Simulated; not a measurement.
# C (Fd-3m): H_i (10-fold void), q = 0

Wanted: the geometry of H_i (10-fold void) at charge 0 in C (Fd-3m), and the states that it brings. We take a cell of 128 host atoms with 1 H put in.

Calculated with an electronic-structure code; plane-wave PAW DFT, PBEsol; relaxation and single points of a defect supercell.

### 1. Set-up

The cell holds 129 atoms: 128 C and 1 H. Its edges and angles: a = 10.052 Å, b = 10.052 Å, c = 10.052 Å, α = 60.0°, β = 60.0°, γ = 60.0°. It derives from C (space group Fd-3m). Nearest the centre at fractional (0.188, 0.688, 0.688): H129 at 0.00 Å, C61 at 1.54 Å, C55 at 1.54 Å, C31 at 1.54 Å, C63 at 1.54 Å, C54 at 1.78 Å, C56 at 1.78 Å, C62 at 1.78 Å.

The host's dielectric constants go in as inputs: 5.87 for the electrons alone, 5.87 with the ions, computed on the host (DFPT, PBEsol).

The cell's shortest repeat is 10.1 Å.

Spin is on, and the cell's moment is fixed at 1 μB.

### 2. Relaxation, PBEsol

Random displacements of about 0.05 Å break the site symmetry at the start, so that the relaxation can reach a distorted minimum if there is one. Forces are taken at one point at (¼, ¼, ¼). The electron count is odd, so at least one spin is unpaired; this run locks the moment at 1 μB.

q0_M1.relax/input.yaml

```yaml
crystal:
  lattice:
    - [0.0, 7.10752372, 7.10752372]
    - [7.10752372, 0.0, 7.10752372]
    - [7.10752372, 7.10752372, 0.0]
  atoms:
    - { symbol: C, position: [0.0, 0.0, 0.0] }
    - { symbol: C, position: [0.0625, 0.0625, 0.0625] }
[... 2 atom lines left out ...]
    - { symbol: C, position: [0.0, 0.0, 0.5] }
    - { symbol: C, position: [0.0625, 0.0625, 0.5625] }
    - { symbol: C, position: [0.0, 0.0, 0.75] }
[... 9 atom lines left out ...]
    - { symbol: C, position: [0.0, 0.5, 0.0] }
    - { symbol: C, position: [0.0625, 0.5625, 0.0625] }
[... 3 atom lines left out ...]
    - { symbol: C, position: [0.0625, 0.5625, 0.5625] }
    - { symbol: C, position: [0.0, 0.5, 0.75] }
    - { symbol: C, position: [0.0625, 0.5625, 0.8125] }
    - { symbol: C, position: [0.0, 0.75, 0.0] }
[... 3 atom lines left out ...]
    - { symbol: C, position: [0.0, 0.75, 0.5] }
    - { symbol: C, position: [0.0625, 0.8125, 0.5625] }
    - { symbol: C, position: [0.0, 0.75, 0.75] }
    - { symbol: C, position: [0.0625, 0.8125, 0.8125] }
[... 2 atom lines left out ...]
    - { symbol: C, position: [0.25, 0.0, 0.25] }
[... 1 atom line left out ...]
    - { symbol: C, position: [0.25, 0.0, 0.5] }
[... 1 atom line left out ...]
    - { symbol: C, position: [0.25, 0.0, 0.75] }
[... 1 atom line left out ...]
    - { symbol: C, position: [0.25, 0.25, 0.0] }
[... 5 atom lines left out ...]
    - { symbol: C, position: [0.25, 0.25, 0.75] }
    - { symbol: C, position: [0.3125, 0.3125, 0.8125] }
    - { symbol: C, position: [0.25, 0.5, 0.0] }
[... 3 atom lines left out ...]
    - { symbol: C, position: [0.25, 0.5, 0.5] }
    - { symbol: C, position: [0.3125, 0.5625, 0.5625] }
    - { symbol: C, position: [0.25, 0.5, 0.75] }
    - { symbol: C, position: [0.3125, 0.5625, 0.8125] }
    - { symbol: C, position: [0.25, 0.75, 0.0] }
[... 1 atom line left out ...]
    - { symbol: C, position: [0.25, 0.75, 0.25] }
    - { symbol: C, position: [0.3125, 0.8125, 0.3125] }
    - { symbol: C, position: [0.25, 0.75, 0.5] }
    - { symbol: C, position: [0.3125, 0.8125, 0.5625] }
    - { symbol: C, position: [0.25, 0.75, 0.75] }
    - { symbol: C, position: [0.3125, 0.8125, 0.8125] }
[... 14 atom lines left out ...]
    - { symbol: C, position: [0.5, 0.25, 0.75] }
[... 5 atom lines left out ...]
    - { symbol: C, position: [0.5, 0.5, 0.5] }
    - { symbol: C, position: [0.5625, 0.5625, 0.5625] }
    - { symbol: C, position: [0.5, 0.5, 0.75] }
[... 3 atom lines left out ...]
    - { symbol: C, position: [0.5, 0.75, 0.25] }
[... 1 atom line left out ...]
    - { symbol: C, position: [0.5, 0.75, 0.5] }
[... 1 atom line left out ...]
    - { symbol: C, position: [0.5, 0.75, 0.75] }
[... 6 atom lines left out ...]
    - { symbol: C, position: [0.8125, 0.0625, 0.5625] }
    - { symbol: C, position: [0.75, 0.0, 0.75] }
[... 10 atom lines left out ...]
    - { symbol: C, position: [0.8125, 0.5625, 0.0625] }
[... 6 atom lines left out ...]
    - { symbol: C, position: [0.75, 0.75, 0.0] }
[... 5 atom lines left out ...]
    - { symbol: C, position: [0.75, 0.75, 0.75] }
    - { symbol: C, position: [0.8125, 0.8125, 0.8125] }
    - { symbol: H, position: [0.1875, 0.6875, 0.6875] }
  host:
    repeats: [4, 4, 4]
    atoms:
      - { symbol: C, position: [0.0, 0.0, 0.0] }
      - { symbol: C, position: [0.25, 0.25, 0.25] }
basis:
  ecutwfc: 420
  xc_grid: 2
hamiltonian:
  xc: pbesol
  pseudopotentials: { kind: paw, paw: { folder: soft_1 }, xc_functional: pbe }
kpoints:
  mp_grid: { grid: [1, 1, 1], shift: [0.25, 0.25, 0.25] }
magnetization:
  spin_polarized: true
  initial_magnetization: 1
  spin_locking: { lock_magnetization: hard }
scf:
  occupations: { method: fixed }
  max_iter: 100
output:
  forces: true
  charged_corrections:
    epsilon: 5.87
    static_epsilon: 5.87
    defect_position: [0.1875, 0.6875, 0.6875]
relax:
  f_tol: 0.02
  max_steps: 80
  random_displacement: { amplitude: 0.05, seed: 18 }
checkpoint:
  write: "../q0_M1.relax.run"
  compress: false
  write_wavefunctions: true
  write_every: 100000
```

Command:

```console
> dft run input.yaml --threads 4 --pin off --max-ram 7536MiB --backend cpu --events-out ev --progress --plain --runs-dir out
```

Numbers of over 12 decimals in the logs are rounded to 6 here.

The program printed:

```text
[... repeated set-up lines and file paths are left out, and long positions are rounded to six places ...]
Engine: dft, aarch64-unknown-linux-gnu
Pseudopotentials: kind: paw
Pseudopotential: C, paw, valence charge 4, recommended cutoff 420 eV (normal), soft_1/C.paw
Pseudopotential: H, paw, valence charge 1, recommended cutoff 420 eV (normal), soft_1/H.paw
Functional definition: PBEsol
  exchange = pbesol_x
  correlation = pbesol_c
Crystal: 129 atoms, lattice volume = 718.100 Å³
Basis set: ecut = 420 eV, 14163 PW (Γ), exchange–correlation on 144×144×144 points (8 copies of the dense FFT grid, shifted against one another)
Bands: 386, of which v1, the nominal top of the filled ones, is band 257 counted from 1 (256 counted from 0)
Symmetry: 1 space group operations
k-points: 1
Non-local potential: C, projectors of the file, l = 0: 2, l = 1: 2, l = 2: 1
Non-local potential: H, projectors of the file, l = 0: 2, l = 1: 1
PAW form: soft (Blöchl's): semilocal exchange-correlation on the pseudo side does not see the compensation charge
PAW frozen core: C, regenerated for the run's functional, and the local potential with it (the file was generated under x = pbe(κ = 0.804, μ = 0.219515), c = pbe(β = 0.066725))
PAW one-centre angular grid: C, 110 points (default); XC on 64 Gauss nodes
PAW one-centre angular grid: H, 110 points (default); XC on 64 Gauss nodes
Initial density: superposition of atomic densities (chi_scale 0.1, normalization cell)
Starting moments: Σ|m| = 1 μB on 129 of 129 sites
Initial wavefunctions: pseudopotential atomic-orbital guess
Functional: x = pbesol(κ = 0.804, μ = 0.123457), c = pbesol(β = 0.046)
SCF iter   1: F=—  HF=-31609.368201 eV  |F-HF|=—  |Δ(HF+E_count)|=         —  Δρ=7.05e-2 (↑7.03e-2 ↓7.05e-2)  dr2=9.85e1  dr2_m=2.34e-1  M=1.000 μB ∫|m|=1.002 μB  β_m=0.30  ethr=3.10e-3  ⟨swp⟩=4.0  Hψ=2622  notcnv=0  defer=240
preconditioner: auto → Resta (q_TF=auto, 2.580 Å⁻¹)  ε∞=4.3  [insulator: Δε(μ)=1.536 eV  Ē_g=17.249 eV  n_scr=180 (ndim 8)  ℏωp=31.4 eV  f_vac=0.000  ε∞_Penn≈4.3]
spin=Collinear: Resta preconditioning applied to the charge; magnetization (m = ρ↑ − ρ↓) channel mixes plain (no charge-response kernel on spin).
SCF iter   2: F=—  HF=-31591.575304 eV  |F-HF|=—  |Δ(HF+E_count)|=    1.78e1  Δρ=5.12e-2 (↑5.11e-2 ↓5.12e-2)  dr2=5.26e1  dr2_m=1.41e-1  M=1.000 μB ∫|m|=1.009 μB  β_m=0.65  ethr=3.10e-3  ⟨swp⟩=3.0  Hψ=1310  notcnv=0  defer=246
SCF iter   3: F=—  HF=-31571.173115 eV  |F-HF|=—  |Δ(HF+E_count)|=    2.04e1  Δρ=3.73e-3 (↑3.73e-3 ↓3.70e-3)  dr2=1.62e-1  dr2_m=3.71e-4  M=1.000 μB ∫|m|=1.106 μB  β_m=0.81  ethr=3.10e-3  ⟨swp⟩=3.0  Hψ=1066  notcnv=0  defer=253
SCF iter   4: F=—  HF=-31571.324154 eV  |F-HF|=—  |Δ(HF+E_count)|=   1.51e-1  Δρ=1.07e-3 (↑1.06e-3 ↓1.07e-3)  dr2=1.57e-2  dr2_m=6.36e-5  M=1.000 μB ∫|m|=1.070 μB  β_m=0.91  ethr=3.17e-5  ⟨swp⟩=2.5  Hψ=1246  notcnv=0  defer=255
SCF iter   5: F=—  HF=-31571.335891 eV  |F-HF|=—  |Δ(HF+E_count)|=   1.17e-2  Δρ=2.30e-4 (↑2.30e-4 ↓2.28e-4)  dr2=1.41e-3  dr2_m=5.39e-7  M=1.000 μB ∫|m|=1.070 μB  β_m=0.80  ethr=3.06e-6  ⟨swp⟩=2.0  Hψ=1048  notcnv=0  defer=255
SCF iter   6: F=—  HF=-31571.334948 eV  |F-HF|=—  |Δ(HF+E_count)|=   9.43e-4  Δρ=4.20e-5 (↑4.20e-5 ↓3.96e-5)  dr2=1.94e-5  dr2_m=2.55e-7  M=1.000 μB ∫|m|=1.070 μB  β_m=0.89  ethr=2.76e-7  ⟨swp⟩=2.0  Hψ=1024  notcnv=0  defer=245
SCF iter   7: F=-31571.334975 eV  HF=-31571.334977 eV  |F-HF|=1.55e-6  |Δ(HF+E_count)|=   2.87e-5  Δρ=1.19e-5 (↑1.13e-5 ↓1.19e-5)  dr2=2.94e-6  dr2_m=1.60e-8  M=1.000 μB ∫|m|=1.070 μB  ethr=1.95e-9  ⟨swp⟩=3.0  Hψ=1806  notcnv=0
SCF 1 converged in 7 iterations: F = -31571.334975 eV  dr2 = 2.94e-6
  greatest PAW one-centre occupation: 0.657 electrons in one spin orbital (limit 2), on the C atom at site 61 (counted from 0), in its partial waves of l = 0
relax step   1: F+E_penalty+E_count = -31571.33497526 eV  Δ(F+E_penalty+E_count) = +0.000e0 eV  max|allowed force component| = 3.262e0 eV/Å  Δτ_max = 0.0000 Å  (7 SCF iters, dr2 threshold 1.00e-5 eV, accepted)
[... the SCF cycles and remarks between the steps are left out from here to the last step ...]
relax step   2: F+E_penalty+E_count = -31577.63539980 eV  Δ(F+E_penalty+E_count) = -6.300e0 eV  max|allowed force component| = 1.625e0 eV/Å  Δτ_max = 0.0670 Å  (5 SCF iters, dr2 threshold 1.00e-4 eV, accepted)
relax step   3: F+E_penalty+E_count = -31579.07441996 eV  Δ(F+E_penalty+E_count) = -1.439e0 eV  max|allowed force component| = 8.633e-2 eV/Å  Δτ_max = 0.0427 Å  (5 SCF iters, dr2 threshold 1.00e-4 eV, accepted)
relax step   4: F+E_penalty+E_count = -31579.07605436 eV  Δ(F+E_penalty+E_count) = -1.634e-3 eV  max|allowed force component| = 5.933e-2 eV/Å  Δτ_max = 0.0053 Å  (5 SCF iters, dr2 threshold 4.66e-7 eV, accepted)
relax step   5: F+E_penalty+E_count = -31579.07643344 eV  Δ(F+E_penalty+E_count) = -3.791e-4 eV  max|allowed force component| = 5.129e-2 eV/Å  Δτ_max = 0.0097 Å  (5 SCF iters, accepted)
relax step   6: F+E_penalty+E_count = -31579.07667477 eV  Δ(F+E_penalty+E_count) = -2.413e-4 eV  max|allowed force component| = 8.945e-3 eV/Å  Δτ_max = 0.0052 Å  (4 SCF iters, dr2 threshold 1.24e-6 eV, accepted)
iter 1 solved again at ethr=3.13e-12 eV; its pass at ethr=3.10e-3 eV (dr2=1.61e-8 eV) is discarded
SCF iter   1: F=—  HF=-31579.076675 eV  |F-HF|=—  |Δ(HF+E_count)|=         —  Δρ=1.40e-6 (↑1.40e-6 ↓9.64e-7)  dr2=1.61e-8  dr2_m=2.31e-9  M=1.000 μB ∫|m|=1.075 μB  β_m=0.30  ethr=3.13e-12  ⟨swp⟩=1.0  Hψ=1728  notcnv=0  defer=244
iter 2 did not close the SCF: its close was put off for a magnetic moment that had not settled (scf_convergence_deferred on its scf_iter line)
SCF iter   2: F=-31579.076675 eV  HF=-31579.076675 eV  |F-HF|=5.86e-10  |Δ(HF+E_count)|=   1.26e-9  Δρ=1.04e-6 (↑1.04e-6 ↓7.24e-7)  dr2=8.75e-9  dr2_m=1.29e-9  M=1.000 μB ∫|m|=1.075 μB  β_m=0.65  ethr=3.13e-12  ⟨swp⟩=2.0  Hψ=1283  notcnv=0
SCF iter   3: F=-31579.076675 eV  HF=-31579.076675 eV  |F-HF|=3.64e-12  |Δ(HF+E_count)|=   1.80e-9  Δρ=6.97e-8 (↑6.68e-8 ↓6.97e-8)  dr2=6.10e-11  dr2_m=1.21e-11  M=1.000 μB ∫|m|=1.075 μB  ethr=1.71e-12  ⟨swp⟩=1.0  Hψ=1820  notcnv=0
SCF 7 converged in 3 iterations: F = -31579.076675 eV  dr2 = 6.10e-11
relax step   7: F+E_penalty+E_count = -31579.07667477 eV  Δ(F+E_penalty+E_count) = -2.387e-9 eV  max|allowed force component| = 8.964e-3 eV/Å  Δτ_max = 0.0000 Å  (3 SCF iters, accepted)
NSCF: frozen V_eff on 1 k-points
the band table was solved once a step of the walk had ended and its energy, with any forces and stress, was formed, with the checks that follow a solve (3763 applications of the Hamiltonian). They found nothing against the state; [...]
SCF converged after 3 iterations
Magnetization: 1.0000 μB (257.0000 up, 256.0000 down)
Absolute magnetization: 1.0774 μB (∫|ρ↑−ρ↓|, with the PAW one-centre terms)
Spin contamination: 0.0015 ħ² per cell (⟨S²⟩ above its minimum at these occupations)
Per-site moments (μB) at R_I (Å): [(0.000192506, 0.634469), (0.000132764, 0.634105), (0.000278254, 0.634116), [... 126 left out ...]
Free energy (F): -31579.076675 eV
Harris-Foulkes:  -31579.076675 eV  (|F-HF|=3.64e-12)
Internal energy: -31579.076675 eV  (E = F + TS)
E sigma→0 (E₀):  -31579.076675 eV
Fermi energy:    15.501409 (↑ 15.501409, ↓ 13.348244) eV
--- Per-component energies (eV) ---
  E_band       = 2304.737572
  E_kinetic    = 11560.382841
  E_local      = -6964.119651  (includes V_loc(G=0)·N_el)
  E_nonlocal   = 2940.918946
  E_hartree    = 1657.139320
  E_xc         = -6088.216547
  E_vxc        = -7543.701832  (∫ρ·V_xc dr)
  E_paw        = -12300.739646  (= ΣΔE_a)
  E_vpaw       = -1003.023069  (= ΣTr[D̂ρ^β])
  E_aug_tail   = 0.001674  (compensation charges beyond the density's cutoff)
  E_ewald      = -22387.144473
  E_core_change = 2.700862  (= ΣΔE_core)
  E_smearing   = -0.000000  (= −TS)
  E_closure    = 0.000000  (closes the sum)
  Σ components = -31579.076675   (vs F -31579.076675, Δ=0.00e0)
--- Forces (eV/Å), atoms counted from 1 ---
  atom   1  C      0.00123092     0.00063027     0.00214874
  atom   2  C     -0.00052322    -0.00033885    -0.00161327
  [... 27 atoms left out ...]
  atom  30  C      0.00237165    -0.00474006     0.00501651
  atom  31  C      0.00375733     0.00460751     0.00397967
  atom  32  C     -0.00438018    -0.00061537     0.00168602
  [... 21 atoms left out ...]
  atom  54  C     -0.00458572     0.00272512     0.00355007
  atom  55  C      0.00269526     0.00228390     0.00510183
  atom  56  C      0.00071428    -0.00355899     0.00312459
  [... 4 atoms left out ...]
  atom  61  C      0.00358587     0.00434142     0.00297532
  atom  62  C      0.00112022     0.00162650    -0.00454055
  atom  63  C      0.00503848     0.00458944     0.00463596
  [... 65 atoms left out ...]
  atom 129  H     -0.00144752    -0.00078463     0.00114578
  max |Σ_I F_I| component: 4.94e-6 eV/Å
--- Band table (eV) ---
  k-point 0 ↑: bands = ["-8.0683", "-7.2043", "-6.7133", "-6.5837", [... 378 left out ...] "24.5353", "24.5465", "24.5466", "24.5643"]
  k-point 0 ↓: bands = ["-8.0451", "-7.1765", "-6.6498", "-6.5763", [... 378 left out ...] "24.5457", "24.5566", "24.5568", "24.5684"]
--- Relaxed structure (7 steps of the walk, 7 accepted, 0 SCFs on fresh bases) ---
  F+E_penalty+E_count = -31579.07667477 eV   max|allowed force component| = 8.964e-3 eV/Å
  atoms:
    - { symbol: C, position: [0.000368, -0.000276, -0.000761] }
    - { symbol: C, position: [0.062934, 0.062243, 0.061749] }
    [... 27 atoms left out ...]
    - { symbol: C, position: [0.061096, 0.814163, 0.559874] }
    - { symbol: C, position: [-0.000417, 0.749951, 0.749463] }
    - { symbol: C, position: [0.060981, 0.814145, 0.813668] }
    [... 21 atoms left out ...]
    - { symbol: C, position: [0.314900, 0.560361, 0.559873] }
    - { symbol: C, position: [0.250690, 0.498840, 0.749468] }
    - { symbol: C, position: [0.314890, 0.560231, 0.813666] }
    [... 4 atoms left out ...]
    - { symbol: C, position: [0.250692, 0.749956, 0.498348] }
    - { symbol: C, position: [0.314892, 0.814154, 0.559745] }
    - { symbol: C, position: [0.250673, 0.749927, 0.749440] }
    [... 65 atoms left out ...]
    - { symbol: H, position: [0.187661, 0.686938, 0.686487] }
```

It took 3.3 min on 4 threads of Arm Neoverse V1, shared host; peak memory 3.3 GiB.

Relaxation path:

```
step  energy less that of the first step (eV)  largest force component (eV/Å)
   1                                   0.0000                          3.2615
   2                                  -6.3004                          1.6252
   3                                  -7.7394                          0.0863
   4                                  -7.7411                          0.0593
   5                                  -7.7415                          0.0513
   6                                  -7.7417                          0.0089
   7                                  -7.7417                          0.0090
```

The atoms that moved most (Å, from the sites as typed, ahead of the random displacement, the mean shift of all atoms taken out):

```
atom      dx      dy      dz  length
 C56   0.000   0.028   0.000   0.028
 C62   0.000   0.000   0.028   0.028
 C32   0.028   0.000   0.000   0.028
 C24   0.001   0.001  -0.026   0.026
 C30   0.001  -0.026   0.001   0.026
 C54  -0.026   0.001   0.001   0.026
 C60  -0.009  -0.009   0.012   0.017
C128   0.012  -0.009  -0.009   0.017
```

The largest force component ends at 0.0090 eV/Å, within the tolerance of 0.02 eV/Å. The energy fell by 7.74 eV, counted from the randomly displaced start.

Neighbours of H129 at the end:

```
atom  distance (Å)
 C31         1.544
 C55         1.544
 C61         1.544
 C63         1.551
 C24         1.799
 C30         1.799
 C54         1.800
 C32         1.808
 C56         1.808
 C62         1.808
```

(Part 1 of 2 ends here.)

[Logs are printed without paths, hosts, clocks, repeated set-up lines and the standing remarks that a program may print on its own settings, such as how far it seeks lower states.]

[Hosts, paths, dates, database ids (printed as entryN), source tags and the programs' standing remarks are cut or masked in the printed files.]

[A defect's name tells the site on which it was built; relaxed atoms can leave that site.]

[For some hosts the program warned that the k-mesh of the response run may be too coarse for force constants and the static dielectric constant; such warnings are not shown here.]
